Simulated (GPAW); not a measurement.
# Optical response of AlAs

Aim: the dielectric function of AlAs, and the optical constants that follow from it.

Main program and level: GPAW 26.7.0; DFT, LDA, plane-wave PAW (GPAW data sets), scalar-relativistic, RPA, optical limit.

This is a report of a sequence of runs, with most program output left out.

## (1) The structure

The structure is cubic, space group F-43m (No. 216). Conventional cell: a = 5.661 Å, b = 5.661 Å, c = 5.661 Å, α = 90.00°, β = 90.00°, γ = 90.00°. Nearest to As lie 4 Al at 2.45 Å. Al has 4 As at 2.45 Å nearest. Farther neighbours are not listed.

Coordinates:

```cif
data_structure
_symmetry_space_group_name_H-M 'F-43m'
_symmetry_Int_Tables_number 216
_cell_length_a 5.6608
_cell_length_b 5.6608
_cell_length_c 5.6608
_cell_angle_alpha 90.000
_cell_angle_beta 90.000
_cell_angle_gamma 90.000
_cell_volume 181.40
loop_
_atom_site_label
_atom_site_type_symbol
_atom_site_symmetry_multiplicity
_atom_site_Wyckoff_symbol
_atom_site_fract_x
_atom_site_fract_y
_atom_site_fract_z
_atom_site_occupancy
As1 As 4 c 0.25000 0.25000 0.25000 1
Al1 Al 4 a 0.00000 0.00000 0.00000 1
```

## (2) Ground state

First the ground state: is it a metal or has it a gap?

This step: DFT, LDA, plane-wave PAW (GPAW data sets), scalar-relativistic, ground state (GPAW 26.7.0).

gs.py reads:

```python
from ase import Atoms
from ase.dft.bandgap import bandgap
from gpaw import GPAW, PW, FermiDirac

atoms = Atoms(['As', 'Al'],
              cell=[[0.000000000000, 2.830400000000, 2.830400000000],
                    [2.830400000000, 0.000000000000, 2.830400000000],
                    [2.830400000000, 2.830400000000, 0.000000000000]],
              scaled_positions=[[0.750000000000, 0.750000000000, 0.750000000000],
                                [0.000000000000, 0.000000000000, 0.000000000000]],
              pbc=[True, True, True])
atoms.calc = GPAW(mode=PW(500), xc='LDA', kpts={'size': (7, 7, 7), 'gamma': True},
                  occupations=FermiDirac(0.05), maxiter=150, txt='gs.txt')
print('energy (eV)', atoms.get_potential_energy())
print('Fermi level (eV)', atoms.calc.get_fermi_level())
print('valence electrons', atoms.calc.get_number_of_electrons())
print('gap (eV)', bandgap(atoms.calc, output=None)[0])
print('direct gap (eV)', bandgap(atoms.calc, direct=True, output=None)[0])
atoms.calc.write('gs.gpw')
```

Run with:

```
OMP_NUM_THREADS=1 python gs.py
```

It took 4.7 s on 1 thread of Arm Neoverse V1, shared host; peak memory 0.13 GiB.

Read-outs, printed or worked out from the files:

| Item | Value |
| --- | --- |
| energy | -10.50 eV |
| Fermi energy | 4.781 eV |
| gap on the k-mesh | 1.453 eV |
| direct gap on the mesh | 1.869 eV |
| electrons | 8 |

There is a gap, 1.45 eV on this mesh (points off the mesh can give less), so no carriers' term is needed.

## (3) Bands for the response

The response needs many more empty bands than the density does.

This step: DFT, LDA, plane-wave PAW (GPAW data sets), scalar-relativistic, bands at fixed density (GPAW 26.7.0).

nscf.py reads:

```python
from ase.dft.bandgap import bandgap
from gpaw import GPAW, FermiDirac

calc = GPAW('gs.gpw').fixed_density(kpts={'size': (11, 11, 11), 'gamma': True}, nbands=33, convergence={'bands': 27},
                                    occupations=FermiDirac(0.001), txt='nscf.txt')
print('gap (eV)', bandgap(calc, output=None)[0])
print('direct gap (eV)', bandgap(calc, direct=True, output=None)[0])
print('top band over the Fermi level (eV)', min(calc.get_eigenvalues(kpt=k)[26] for k in range(len(calc.get_ibz_k_points()))) - calc.get_fermi_level())
calc.write('full.gpw', mode='all')
```

Run with:

```
OMP_NUM_THREADS=1 python nscf.py
```

Wall time 45 s (1 thread); peak memory 0.18 GiB.

Numbers from this step:

```
gap on the k-mesh : 1.387 eV
```

## (4) Dielectric function, RPA

Local fields let the induced charge screen the field inside the cell, which as a rule lowers ε, most along directions where the density is uneven.

This step: DFT, LDA, plane-wave PAW (GPAW data sets), scalar-relativistic, RPA, optical limit (GPAW 26.7.0).

df.py reads:

```python
from gpaw.response.df import DielectricFunction

df = DielectricFunction('full.gpw', frequencies={'type': 'nonlinear', 'domega0': 0.03, 'omega2': 8},
                        ecut=50,
                        eta=0.15,
                        nbands=27,
                        txt='df.txt')
for direction in ['x']:
    df.get_dielectric_function(xc='RPA', direction=direction, filename=f'df_{direction}.csv')
```

Run with:

```
OMP_NUM_THREADS=1 python df.py
```

Elapsed: 5.5 s, on 1 thread; peak memory 0.21 GiB.

Numbers from this step:

| Item | Value |
| --- | --- |
| electronic dielectric constant ε∞, mean over x, y and z (by symmetry where fewer were run) | 9.232 |
| main peak of Im epsilon, first axis | 4.172 eV |

Some rows of df_x.csv (energy; Re and Im without local fields; Re and Im with them):

```text
0.000000, 10.304898, -0.000000, 9.232363, -0.000000
0.429336, 10.411603, 0.076405, 9.326330, 0.067337
0.878195, 10.775945, 0.174961, 9.647924, 0.154836
1.347938, 11.547979, 0.350839, 10.334347, 0.314835
1.840057, 12.830200, 1.249957, 11.454760, 1.192409
2.356191, 15.588623, 1.921425, 13.869504, 1.754803
2.898142, 17.141932, 8.795664, 15.044020, 8.039275
3.467895, 16.907917, 13.336794, 14.118531, 11.485989
4.067647, 10.688157, 27.068463, 10.459967, 21.391801
4.699832, -0.364215, 15.859060, 0.203624, 13.042982
5.367152, -5.820405, 13.556887, -3.789499, 11.835706
6.072622, -4.193160, 7.055905, -3.189080, 5.878589
6.819608, -3.815177, 5.147055, -2.644004, 4.637087
7.611886, -3.478093, 3.551628, -2.524187, 3.318361
8.453705, -2.584640, 2.101452, -2.016335, 2.075192
9.349861, -2.260833, 1.323727, -1.945095, 1.560430
10.305790, -1.738352, 0.858987, -1.554417, 1.098067
11.327680, -1.251523, 0.581118, -1.177044, 0.784248
12.422601, -0.741769, 0.395375, -0.676846, 0.474376
13.598673, -0.329706, 0.348781, -0.246950, 0.339322
```

Values under the direct gap are tails of Lorentzian lines. Table of Im ε, E ∥ x by photon energy; read off at these points:

```tsv
photon energy (eV)	Im ε, E ∥ x
0.00	0
0.50	0.0794
1.00	0.186
1.50	0.419
2.00	1.09
2.50	3.13
3.00	8.33
3.50	11.5
4.00	19.2
4.16	23.4
4.50	14.1
5.00	13.6
5.50	10.6
6.00	5.81
6.50	5.01
7.00	4.78
7.50	3.31
8.00	2.83
8.50	2.09
9.00	2.15
9.50	1.42
10.00	1.69
10.50	1.08
11.00	0.995
11.50	0.618
12.00	0.630
12.50	0.450
13.00	0.423
13.50	0.334
```

Table of Re ε, E ∥ x by photon energy:

```tsv
photon energy (eV)	Re ε, E ∥ x
0.0	9.23
0.5	9.36
1.0	9.78
1.5	10.7
2.0	11.6
2.5	14.8
3.0	13.5
3.5	14.0
4.0	11.8
4.5	-2.12
5.0	-2.35
5.5	-5.80
6.0	-3.56
6.5	-3.80
7.0	-3.08
7.5	-2.75
8.0	-3.00
8.5	-1.98
9.0	-1.81
9.5	-1.63
10.0	-1.65
10.5	-1.36
11.0	-1.09
11.5	-1.01
12.0	-0.790
12.5	-0.626
13.0	-0.479
13.5	-0.289
```

Values under the direct gap are tails of Lorentzian lines. The Im ε, E ∥ x by photon energy; read off at these points:

```tsv
photon energy (eV)	without local fields	with local fields
0.00	0	0
0.50	0.0901	0.0794
1.00	0.209	0.186
1.50	0.462	0.419
2.00	1.16	1.09
2.50	3.39	3.13
3.00	9.06	8.33
3.50	13.5	11.5
4.00	24.5	19.2
4.16	28.3	23.4
4.50	16.2	14.1
5.00	15.6	13.6
5.50	11.2	10.6
6.00	6.82	5.81
6.50	5.25	5.01
7.00	4.95	4.78
7.50	3.49	3.31
8.00	2.52	2.83
8.50	2.10	2.09
9.00	1.96	2.15
9.50	1.31	1.42
10.00	1.28	1.69
10.50	0.858	1.08
11.00	0.818	0.995
11.50	0.504	0.618
12.00	0.527	0.630
12.50	0.388	0.450
13.00	0.369	0.423
13.50	0.332	0.334
```

Values under the direct gap are tails of Lorentzian lines. The loss function −Im 1/ε at q → 0, E ∥ x by energy loss; read off at these points:

```tsv
energy loss (eV)	loss function −Im 1/ε at q → 0, E ∥ x
0.0	0
0.5	9.1e-4
1.0	0.00194
1.5	0.00367
2.0	0.00803
2.5	0.0137
3.0	0.0332
3.5	0.0351
4.0	0.0378
4.5	0.0694
5.0	0.0716
5.5	0.0725
6.0	0.125
6.5	0.127
7.0	0.148
7.5	0.179
8.0	0.166
8.5	0.252
9.0	0.272
9.5	0.305
10.0	0.302
10.5	0.357
11.0	0.455
11.5	0.445
12.0	0.617
12.5	0.758
13.0	1.04
13.5	1.71
```

Table of refractive index n and extinction k by photon energy:

```tsv
photon energy (eV)	n	k
0.0	3.04	0
0.5	3.06	0.0130
1.0	3.13	0.0297
1.5	3.27	0.0641
2.0	3.41	0.159
2.5	3.87	0.405
3.0	3.83	1.09
3.5	4.01	1.44
4.0	4.14	2.31
4.5	2.46	2.86
5.0	2.39	2.84
5.5	1.77	2.99
6.0	1.28	2.28
6.5	1.11	2.25
7.0	1.14	2.09
7.5	0.882	1.88
8.0	0.750	1.89
8.5	0.670	1.56
9.0	0.707	1.52
9.5	0.516	1.38
10.0	0.596	1.42
10.5	0.433	1.24
11.0	0.439	1.13
11.5	0.296	1.05
12.0	0.332	0.949
12.5	0.269	0.836
13.0	0.283	0.748
13.5	0.276	0.604
```

Optical constants at common wavelengths, from n + ik = √ε:

```tsv
wavelength (nm)	n	k	R (%)	1/α
1064	3.16	0.037	27.0	2.3 µm
800	3.29	0.071	28.5	893 nm
450	4.03	0.659	37.3	54 nm
405	3.76	1.052	36.7	31 nm
365	4.10	1.336	41.0	22 nm
248	2.39	2.839	51.1	7.0 nm
193	1.21	2.317	52.9	6.6 nm
```

Below the direct gap, k and the depth come from the tails of the Lorentzian lines, not from transitions.

Rows near the edge hang on the gap, which this functional as a rule makes too small, and phonon-assisted absorption is left out.

## (5) Summary of results

```yaml
electronic_dielectric_constant_eps_infinity_mean_over_x_y_and_z_by_symmetry_where_fewer_were_run_rpa: 9.23
main_peak_of_im_epsilon_first_axis: 4.17 eV
```

At this level (LDA, RPA) AlAs has ε∞ = 9.23 and n = 3.09 at 1550 nm, and Im ε peaks at 4.2 eV. On the mesh the gap is 1.39 eV and the least direct gap 1.87 eV, so on this mesh the band edges lie at different points. Local fields change the static value along x from 10.30 to 9.23 (-10 %). Distinct maxima of Im ε, read by a parabola through the highest points, lie at 2.97 eV (8.4), 4.17 eV (24) and 4.89 eV (14). Excitons and phonon-assisted transitions are missing; LDA gaps are as a rule too small, which pulls the onset down and ε∞ up. The sum runs over mesh points, so small or evenly spaced maxima can still be ripples of the mesh.

[Machine, clock and banner lines and Python warnings are left out of the logs.]

[Logs are printed without paths, hosts, clocks, repeated set-up lines and the standing remarks that a program may print on its own settings, such as how far it seeks lower states.]

[Hosts, paths, dates, database ids (printed as entryN), source tags and the programs' standing remarks are cut or masked in the printed files.]
